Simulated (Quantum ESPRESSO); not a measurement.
# TaC (Fm-3m): phonons by level of theory, part 2 of 4

Wanted: the same phonon run on TaC (Fm-3m) at several levels.

Quantum ESPRESSO 7.5; DFT LDA, scalar-relativistic, plane waves, PseudoDojo norm-conserving pseudopotentials.

So far. Step 5 (Linear response at Γ): The acoustic modes at Γ come out as far as 0.5 cm⁻¹ from zero, where they should vanish, a small numerical error.

The database entry behind the starting cell differs from later determinations by our own check (0.1 to 0.3 % short, probably kX units), so it need not match the best structure at ambient conditions.

**6. Modes with the sum rule**

A rigid shift of the crystal must cost nothing, but grids and finite bases break this; the acoustic sum rule is imposed before the matrix is diagonalised again.

dynmat.in

```
&INPUT
  fildyn = 'g.dyn'
  asr    = 'simple'
  fileig = 'dynmat.eig'
/
```

The run is started by

```console
dynmat.x -in dynmat.in > dynmat.out
```

Log:

```text
[banner, memory and clock lines left out]
Program DYNMAT v.7.5

     Reading Dynamical Matrix from file g.dyn
     ...Force constants read
     ...epsilon and Z* not read (not found on file)
     A direction for q was not specified:TO-LO splitting will be absent

     Polarizability (A^3 units)
     multiply by 1.000000 for Clausius-Mossotti correction
         0.000000    0.000000    0.000000
         0.000000    0.000000    0.000000
         0.000000    0.000000    0.000000

     IR activities are in (D/A)^2/amu units

# mode   [cm-1]    [THz]      IR
    1      0.00    0.0000    0.0000
    2      0.00    0.0000    0.0000
    3      0.00    0.0000    0.0000
    4    575.69   17.2588    0.0000
    5    575.69   17.2588    0.0000
    6    575.69   17.2588    0.0000
```

Elapsed: 0.47 s, on 1 thread of Arm Neoverse V2, shared host.

Unit eigenvectors of the mass-weighted matrix after the sum rule; no LO-TO term. Modes at Γ, with each element's share of the kinetic energy:

```tsv
mode	frequency (cm⁻¹)	symmetry	Ta %	C %
1	0.0	acoustic	94	6
2	0.0	acoustic	94	6
3	0.0	acoustic	94	6
4	575.7	T1u	6	94
5	575.7	T1u	6	94
6	575.7	T1u	6	94
```

Displacements in mode 5 (575.7 cm⁻¹), the largest set to 1:
```
Ta1  0.00  0.00 -0.07
C2   0.00  0.00  1.00
```

The rule moves no optical mode by more than 0.1 cm⁻¹.

**7. Relaxing the cell and atoms, PBEsol, PseudoDojo NC**

Each level has its own equilibrium cell, and frequencies belong to that cell.

The potential files change with the level, under the same file names as before.

This step: DFT PBEsol, scalar-relativistic, plane waves, PseudoDojo norm-conserving pseudopotentials (Quantum ESPRESSO 7.5).

relax.in

```
&CONTROL
  calculation   = 'vc-relax'
  prefix        = 'x'
  outdir        = './tmp'
  pseudo_dir    = './pseudo'
  tprnfor       = .true.
  tstress       = .true.
  forc_conv_thr = 2.0d-05
  etot_conv_thr = 1.0d-07
  nstep         = 40
/
&SYSTEM
  ibrav       = 2
  celldm(1)   = 8.32642015
  nat         = 2
  ntyp        = 2
  ecutwfc     = 98
  occupations = 'smearing'
  smearing    = 'mv'
  degauss     = 0.02
/
&ELECTRONS
  conv_thr         = 1.0d-11
  mixing_beta      = 0.7
  electron_maxstep = 100
/
&IONS
/
&CELL
  press_conv_thr = 0.2
/
ATOMIC_SPECIES
 Ta    180.9479  Ta.upf
 C      12.0110  C.upf
ATOMIC_POSITIONS crystal
 Ta     0.000000000   0.000000000   0.000000000
 C      0.500000000   0.500000000   0.500000000
K_POINTS automatic
 16 16 16 0 0 0
```

The run is started by

```console
OMP_NUM_THREADS=1 mpirun -n 4 pw.x -nk 4 -in relax.in > relax.out
```

Log:

```text
[banners, grids, parts of the stress and lines that vanish by symmetry left out]
[banner, memory and clock lines left out]
Program PWSCF v.7.5

[...]
kinetic-energy cutoff     =      98.0000  Ry
     charge density cutoff     =     392.0000  Ry
     scf convergence threshold =      1.0E-11
[...]
energy convergence thresh.=      1.0E-07
     force convergence thresh. =      2.0E-05
     press convergence thresh. =      2.0E-01
     Exchange-correlation= PBESOL
                           (   1   4  10   8   0   0   0)
[...]
48 Sym. Ops., with inversion, found
[...]
number of k points=   145  Marzari-Vanderbilt smearing, width (Ry)=  0.0200
[...]
End of self-consistent calculation
[...]
the Fermi energy is    20.4251 ev
!    total energy              =    -142.27375037 Ry
[...]
press convergence thresh. =      2.0E-01
     Exchange-correlation= PBESOL
                           (   1   4  10   8   0   0   0)
[...]
48 Sym. Ops., with inversion, found
[...]
number of k points=   145  Marzari-Vanderbilt smearing, width (Ry)=  0.0200
[...]
c_bands:  1 eigenvalues not converged
     c_bands:  1 eigenvalues not converged
     c_bands:  1 eigenvalues not converged
[...]
End of self-consistent calculation
[...]
the Fermi energy is    19.9369 ev
!    total energy              =    -142.27463742 Ry
[...]
convergence has been achieved in  17 iterations
[...]
atom    1 type  1   force =    -0.00000000    0.00000000   -0.00000000
     atom    2 type  2   force =     0.00000000   -0.00000000    0.00000000
     Total force =     0.000000     Total SCF correction =     0.000000
[...]
total   stress  (Ry/bohr**3)                   (kbar)     P=       -0.05
[...]
XML data file, charge density, pseudopotentials, collected wavefunctions
```

Elapsed: 1.8 min, on 4 MPI ranks.

The steps of the relaxation:

```tsv
step	energy less that of the first step (eV)	largest force (eV/Å)	pressure (GPa)	volume (Å³)
1	0.0000	0.0000	8.08	21.39
2	-0.0042	0.0000	-6.09	22.28
3	-0.0120	0.0000	-0.22	21.89
4	-0.0120	0.0000	0.01	21.87
5	-0.0120	0.0000	-0.01	21.87
6	-0.0121	0.0000	-0.01	21.87
```

```tsv
conventional cell, symmetrised	before	after	change
a (Å)	4.406	4.439	+0.8 %
b (Å)	4.406	4.439	+0.8 %
c (Å)	4.406	4.439	+0.8 %
volume (Å³/atom)	10.69	10.94	+2.3 %
```

The relaxed structure:

```cif
data_structure
_symmetry_space_group_name_H-M 'P 1'
_symmetry_Int_Tables_number 1
_cell_length_a 3.1391
_cell_length_b 3.1391
_cell_length_c 3.1391
_cell_angle_alpha 60.000
_cell_angle_beta 60.000
_cell_angle_gamma 60.000
_cell_volume 21.87
loop_
_atom_site_label
_atom_site_type_symbol
_atom_site_fract_x
_atom_site_fract_y
_atom_site_fract_z
_atom_site_occupancy
Ta1 Ta 0.00000 0.00000 0.00000 1
C2 C 0.50000 0.50000 0.50000 1
```

Numbers from this step:

```
volume per atom : 10.94 Å³
pressure        : -0.005 GPa
```

The volume changes by +2.3 % from the cell with which this run began.

**8. Ground state, PBEsol, PseudoDojo NC**

scf.in

```
&CONTROL
  calculation = 'scf'
  prefix      = 'x'
  outdir      = './tmp'
  pseudo_dir  = './pseudo'
  tprnfor     = .true.
  tstress     = .true.
/
&SYSTEM
  ibrav       = 2
  celldm(1)   = 8.38910252
  nat         = 2
  ntyp        = 2
  ecutwfc     = 82.0
  occupations = 'smearing'
  smearing    = 'mv'
  degauss     = 0.02
/
&ELECTRONS
  conv_thr         = 1.0d-12
  mixing_beta      = 0.7
  electron_maxstep = 100
/
ATOMIC_SPECIES
 Ta    180.9479  Ta.upf
 C      12.0110  C.upf
ATOMIC_POSITIONS crystal
 Ta     0.000000000   0.000000000   0.000000000
 C      0.500000000   0.500000000   0.500000000
K_POINTS automatic
 16 16 16 0 0 0
```

The run is started by

```console
OMP_NUM_THREADS=1 mpirun -n 4 pw.x -nk 4 -in scf.in > scf.out
```

Log:

```text
[banners, grids, parts of the stress and lines that vanish by symmetry left out]
[banner, memory and clock lines left out]
Program PWSCF v.7.5

[...]
kinetic-energy cutoff     =      82.0000  Ry
     charge density cutoff     =     328.0000  Ry
     scf convergence threshold =      1.0E-12
[...]
Exchange-correlation= PBESOL
                           (   1   4  10   8   0   0   0)
[...]
48 Sym. Ops., with inversion, found
[...]
number of k points=   145  Marzari-Vanderbilt smearing, width (Ry)=  0.0200
[...]
End of self-consistent calculation
[...]
the Fermi energy is    19.9370 ev
!    total energy              =    -142.27457137 Ry
[...]
convergence has been achieved in  14 iterations
[...]
atom    1 type  1   force =     0.00000000    0.00000000    0.00000000
     atom    2 type  2   force =     0.00000000    0.00000000    0.00000000
     Total force =     0.000000     Total SCF correction =     0.000000
[...]
total   stress  (Ry/bohr**3)                   (kbar)     P=       -0.59
[...]
XML data file, charge density, pseudopotentials, collected wavefunctions
```

Run time: 19 s. Hardware: 4 MPI ranks.

This step gave:

| Property | Result |
| --- | --- |
| pressure | -0.059 GPa |

**9. Linear response at Γ, PBEsol, PseudoDojo NC**

It starts from a fresh copy of the ground state of step 8.

ph.in

```
phonons
&INPUTPH
  prefix       = 'x'
  outdir       = './tmp'
  fildyn       = 'g.dyn'
  tr2_ph       = 1.0d-18
  alpha_mix(1) = 0.4
  nmix_ph      = 8
/
0.000000000000 0.000000000000 0.000000000000
```

The run is started by

```console
OMP_NUM_THREADS=1 mpirun -n 4 ph.x -nk 4 -in ph.in > ph.out
```

Log:

```text
[banners, grids, parts of the stress and lines that vanish by symmetry left out]
[banner, memory and clock lines left out]
Program PHONON v.7.5

[...]
Exchange-correlation= PBESOL
                           (   1   4  10   8   0   0   0)
[...]
kinetic-energy cut-off    =      82.0000  Ry
     charge density cut-off    =     328.0000  Ry
     convergence threshold     =      1.0E-18
[...]
Exchange-correlation= PBESOL
                           (   1   4  10   8   0   0   0)
[...]
q = (   0.0000000   0.0000000   0.0000000 )
     49 Sym.Ops. (with q -> -q+G )
     G cutoff =  584.7162  (  14841 G-vectors)     FFT grid: ( 36, 36, 36)
     number of k points=   145  Marzari-Vanderbilt smearing, width (Ry)=  0.0200
[...]
Mode symmetry, O_h (m-3m)  point group:
[...]
Representation #   1 modes #   1   2   3
[...]
End of self-consistent calculation
     Convergence has been achieved
     Representation #   2 modes #   4   5   6
[...]
End of self-consistent calculation
     Convergence has been achieved
[...]
q = (    0.000000000   0.000000000   0.000000000 )
[...]
freq (    1) =      -0.106665 [THz] =      -3.557970 [cm-1]
     freq (    2) =      -0.106665 [THz] =      -3.557970 [cm-1]
     freq (    3) =      -0.106665 [THz] =      -3.557970 [cm-1]
     freq (    4) =      16.851390 [THz] =     562.101873 [cm-1]
     freq (    5) =      16.851390 [THz] =     562.101873 [cm-1]
     freq (    6) =      16.851390 [THz] =     562.101873 [cm-1]
[...]
Mode symmetry, O_h (m-3m)  point group:
     freq (   1-   3) =         -3.6  [cm-1]   --> T_1u G_15  G_4- I
     freq (   4-   6) =        562.1  [cm-1]   --> T_1u G_15  G_4- I
```

The job ended after 3.2 min (4 MPI ranks).

Read from the output:

```
largest acoustic frequency at the zone centre before the sum rule : -3.56 cm⁻¹
highest optical zone-centre mode (no LO-TO term)                  : 562.1 cm⁻¹
lowest optical zone-centre mode                                   : 562.1 cm⁻¹
```

The acoustic modes at Γ come out as far as 3.6 cm⁻¹ from zero, where they should vanish, a small numerical error.

**10. Zone-centre analysis, PBEsol, PseudoDojo NC**

dynmat.in is that of step 6.

The run is started by

```console
dynmat.x -in dynmat.in > dynmat.out
```

Log:

```text
[banner, memory and clock lines left out]
Program DYNMAT v.7.5

     Reading Dynamical Matrix from file g.dyn
     ...Force constants read
     ...epsilon and Z* not read (not found on file)
     A direction for q was not specified:TO-LO splitting will be absent

     Polarizability (A^3 units)
     multiply by 1.000000 for Clausius-Mossotti correction
         0.000000    0.000000    0.000000
         0.000000    0.000000    0.000000
         0.000000    0.000000    0.000000

     IR activities are in (D/A)^2/amu units

# mode   [cm-1]    [THz]      IR
    1      0.00    0.0000    0.0000
    2      0.00    0.0000    0.0000
    3      0.00    0.0000    0.0000
    4    562.19   16.8542    0.0000
    5    562.19   16.8542    0.0000
    6    562.19   16.8542    0.0000
```

It took 0.46 s on 1 thread.

This step gave:

```yaml
highest_optical_zone_centre_mode_no_lo_to_term: 562.2 cm⁻¹
lowest_optical_zone_centre_mode: 562.2 cm⁻¹
```

Unit eigenvectors of the mass-weighted matrix after the sum rule; no LO-TO term. Modes at Γ, with each element's share of the kinetic energy:

```tsv
mode	frequency (cm⁻¹)	symmetry	Ta %	C %
1	0.0	acoustic	94	6
2	0.0	acoustic	94	6
3	0.0	acoustic	94	6
4	562.2	T1u	6	94
5	562.2	T1u	6	94
6	562.2	T1u	6	94
```

With PBEsol and PseudoDojo NC the highest optical mode lies at 562 cm⁻¹, -2.3 % from the first level, in a cell 2.3 % larger.

**11. A frozen mode, PBEsol, PseudoDojo NC**

The atoms are moved along one mode, by 0.015 Å at most in any Cartesian component, and the restoring forces give its frequency without the response code: a check of the response kernel of this functional.

frozen.in

```
&CONTROL
  calculation = 'scf'
  prefix      = 'x'
  outdir      = './tmp'
  pseudo_dir  = './pseudo'
  tprnfor     = .true.
/
&SYSTEM
  ibrav       = 2
  celldm(1)   = 8.38910252
  nat         = 2
  ntyp        = 2
  ecutwfc     = 82.0
  occupations = 'smearing'
  smearing    = 'mv'
  degauss     = 0.02
/
&ELECTRONS
  conv_thr         = 1.0d-11
  mixing_beta      = 0.7
  electron_maxstep = 100
/
ATOMIC_SPECIES
 Ta    180.9479  Ta.upf
 C      12.0110  C.upf
ATOMIC_POSITIONS crystal
 Ta     0.000224287  -0.000224287   0.000224287
 C      0.496621106   0.503378894   0.496621106
K_POINTS automatic
 16 16 16 0 0 0
```

The run is started by

```console
OMP_NUM_THREADS=1 mpirun -n 4 pw.x -nk 4 -in frozen.in > frozen.out
```

Log:

```text
[banner, memory and clock lines left out]
Program PWSCF v.7.5

     G-vector sticks info

     bravais-lattice index     =            2
     lattice parameter (alat)  =       8.3891  a.u.
     unit-cell volume          =     147.6001 (a.u.)^3
     number of atoms/cell      =            2
     number of atomic types    =            2
     number of electrons       =        17.00
     number of Kohn-Sham states=           13
     kinetic-energy cutoff     =      82.0000  Ry
     charge density cutoff     =     328.0000  Ry
     scf convergence threshold =      1.0E-11
     mixing beta               =       0.7000
     number of iterations used =            8  plain     mixing
     Exchange-correlation= PBESOL
                           (   1   4  10   8   0   0   0)

     celldm(1)=   8.389103  celldm(2)=   0.000000  celldm(3)=   0.000000
     celldm(4)=   0.000000  celldm(5)=   0.000000  celldm(6)=   0.000000

     crystal axes: (cart. coord. in units of alat)
               a(1) = (  -0.500000   0.000000   0.500000 )
               a(2) = (   0.000000   0.500000   0.500000 )
               a(3) = (  -0.500000   0.500000   0.000000 )

     reciprocal axes: (cart. coord. in units 2 pi/alat)
               b(1) = ( -1.000000 -1.000000  1.000000 )
               b(2) = (  1.000000  1.000000  1.000000 )
               b(3) = ( -1.000000  1.000000 -1.000000 )

     PseudoPot. # 1 for Ta read from file:
     ./pseudo/Ta.upf
     Pseudo is Norm-conserving + core correction, Zval = 13.0
     Using radial grid of 1432 points,  8 beta functions with:
                l(1) =   0
                l(2) =   0
                l(3) =   1
                l(4) =   1
                l(5) =   2
                l(6) =   2
                l(7) =   3
                l(8) =   3

     PseudoPot. # 2 for C  read from file:
     ./pseudo/C.upf
     Pseudo is Norm-conserving + core correction, Zval =  4.0
     Using radial grid of 1248 points,  4 beta functions with:
                l(1) =   0
                l(2) =   0
                l(3) =   1
                l(4) =   1

     atomic species   valence    mass     pseudopotential
     Ta               13.00   180.94790     Ta( 1.00)
     C                 4.00    12.01100     C ( 1.00)

      8 Sym. Ops. (no inversion) found

   Cartesian axes

     site n.     atom                  positions (alat units)
         1        Ta     tau(   1) = (  -0.0002243   0.0000000   0.0000000  )
         2        C      tau(   2) = (  -0.4966211   0.5000000   0.5000000  )

     number of k points=   349  Marzari-Vanderbilt smearing, width (Ry)=  0.0200

     Number of k-points >= 100: set verbosity='high' to print them.

     Dense  grid:    14841 G-vectors     FFT dimensions: (  36,  36,  36)

     Initial potential from superposition of free atoms

     starting charge      16.9991, renormalised to      17.0000
     Starting wfcs are   14 randomized atomic wfcs

     per-process dynamical memory:    48.2 Mb

     Self-consistent Calculation

     iteration #  1     ecut=    82.00 Ry     beta= 0.70
     Davidson diagonalization with overlap
     ethr =  1.00E-02,  avg # of iterations =  2.9

     total energy              =    -142.00552581 Ry
     estimated scf accuracy    <       0.53408233 Ry

     iteration #  2     ecut=    82.00 Ry     beta= 0.70
     Davidson diagonalization with overlap
     ethr =  3.14E-03,  avg # of iterations =  2.4

     total energy              =    -142.12675841 Ry
     estimated scf accuracy    <       0.80648388 Ry

     iteration #  3     ecut=    82.00 Ry     beta= 0.70
     Davidson diagonalization with overlap
     ethr =  3.14E-03,  avg # of iterations =  2.0

     total energy              =    -142.27299674 Ry
     estimated scf accuracy    <       0.00311313 Ry

     iteration #  4     ecut=    82.00 Ry     beta= 0.70
     Davidson diagonalization with overlap
     ethr =  1.83E-05,  avg # of iterations =  4.3

     total energy              =    -142.27426024 Ry
     estimated scf accuracy    <       0.00090254 Ry

     iteration #  5     ecut=    82.00 Ry     beta= 0.70
     Davidson diagonalization with overlap
     ethr =  5.31E-06,  avg # of iterations =  2.1

     total energy              =    -142.27442254 Ry
     estimated scf accuracy    <       0.00037240 Ry

     iteration #  6     ecut=    82.00 Ry     beta= 0.70
     Davidson diagonalization with overlap
     ethr =  2.19E-06,  avg # of iterations =  1.2

     total energy              =    -142.27443913 Ry
     estimated scf accuracy    <       0.00003782 Ry

     iteration #  7     ecut=    82.00 Ry     beta= 0.70
     Davidson diagonalization with overlap
     ethr =  2.22E-07,  avg # of iterations =  2.2

     total energy              =    -142.27444821 Ry
     estimated scf accuracy    <       0.00000033 Ry

     iteration #  8     ecut=    82.00 Ry     beta= 0.70
     Davidson diagonalization with overlap
     ethr =  1.92E-09,  avg # of iterations =  4.0

     total energy              =    -142.27444822 Ry
     estimated scf accuracy    <       0.00000065 Ry

     iteration #  9     ecut=    82.00 Ry     beta= 0.70
     Davidson diagonalization with overlap
     ethr =  1.92E-09,  avg # of iterations =  2.0

     total energy              =    -142.27444828 Ry
     estimated scf accuracy    <       0.00000002 Ry

     iteration # 10     ecut=    82.00 Ry     beta= 0.70
     Davidson diagonalization with overlap
     ethr =  1.43E-10,  avg # of iterations =  2.8

     total energy              =    -142.27444829 Ry
     estimated scf accuracy    <          6.2E-09 Ry

     iteration # 11     ecut=    82.00 Ry     beta= 0.70
     Davidson diagonalization with overlap
     ethr =  3.66E-11,  avg # of iterations =  1.0

     total energy              =    -142.27444829 Ry
     estimated scf accuracy    <          3.9E-09 Ry

     iteration # 12     ecut=    82.00 Ry     beta= 0.70
     Davidson diagonalization with overlap
     ethr =  2.29E-11,  avg # of iterations =  2.0

     total energy              =    -142.27444829 Ry
     estimated scf accuracy    <          5.3E-11 Ry

     iteration # 13     ecut=    82.00 Ry     beta= 0.70
     Davidson diagonalization with overlap
     ethr =  3.14E-13,  avg # of iterations =  3.1

     End of self-consistent calculation

     Number of k-points >= 100: set verbosity='high' to print the bands.

     the Fermi energy is    19.9364 ev

!    total energy              =    -142.27444829 Ry
     estimated scf accuracy    <          7.4E-12 Ry
     smearing contrib. (-TS)   =       0.00017692 Ry
     internal energy E=F+TS    =    -142.27462521 Ry

     The total energy is F=E-TS. E is the sum of the following terms:
     one-electron contribution =      -8.20946843 Ry
     hartree contribution      =      14.30864974 Ry
     xc contribution           =     -33.75840065 Ry
     ewald contribution        =    -114.61540588 Ry

     convergence has been achieved in  13 iterations

     Forces acting on atoms (cartesian axes, Ry/au):

     atom    1 type  1   force =     0.00814248   -0.00000000    0.00000000
     atom    2 type  2   force =    -0.00814248    0.00000000   -0.00000000

     Total force =     0.011515     Total SCF correction =     0.000000

     XML data file, charge density, pseudopotentials, collected wavefunctions
```

Run time: 40 s. Hardware: 4 MPI ranks; 2.7 min of CPU time.

Read from the output:

* frequency from the forces: 562.1 cm⁻¹
* frequency from linear response: 562.2 cm⁻¹

The forces give 562.1 cm⁻¹ against 562.2 cm⁻¹ from linear response after the sum rule.

(Part 2 of 4 ends here.)

[Host names and launcher messages were left out of these logs when they were recorded.]

[Logs are printed without paths, hosts, clocks, repeated set-up lines and the standing remarks that a program may print on its own settings, such as how far it seeks lower states.]

[Hosts, paths, dates, database ids (printed as entryN), source tags and the programs' standing remarks are cut or masked in the printed files.]
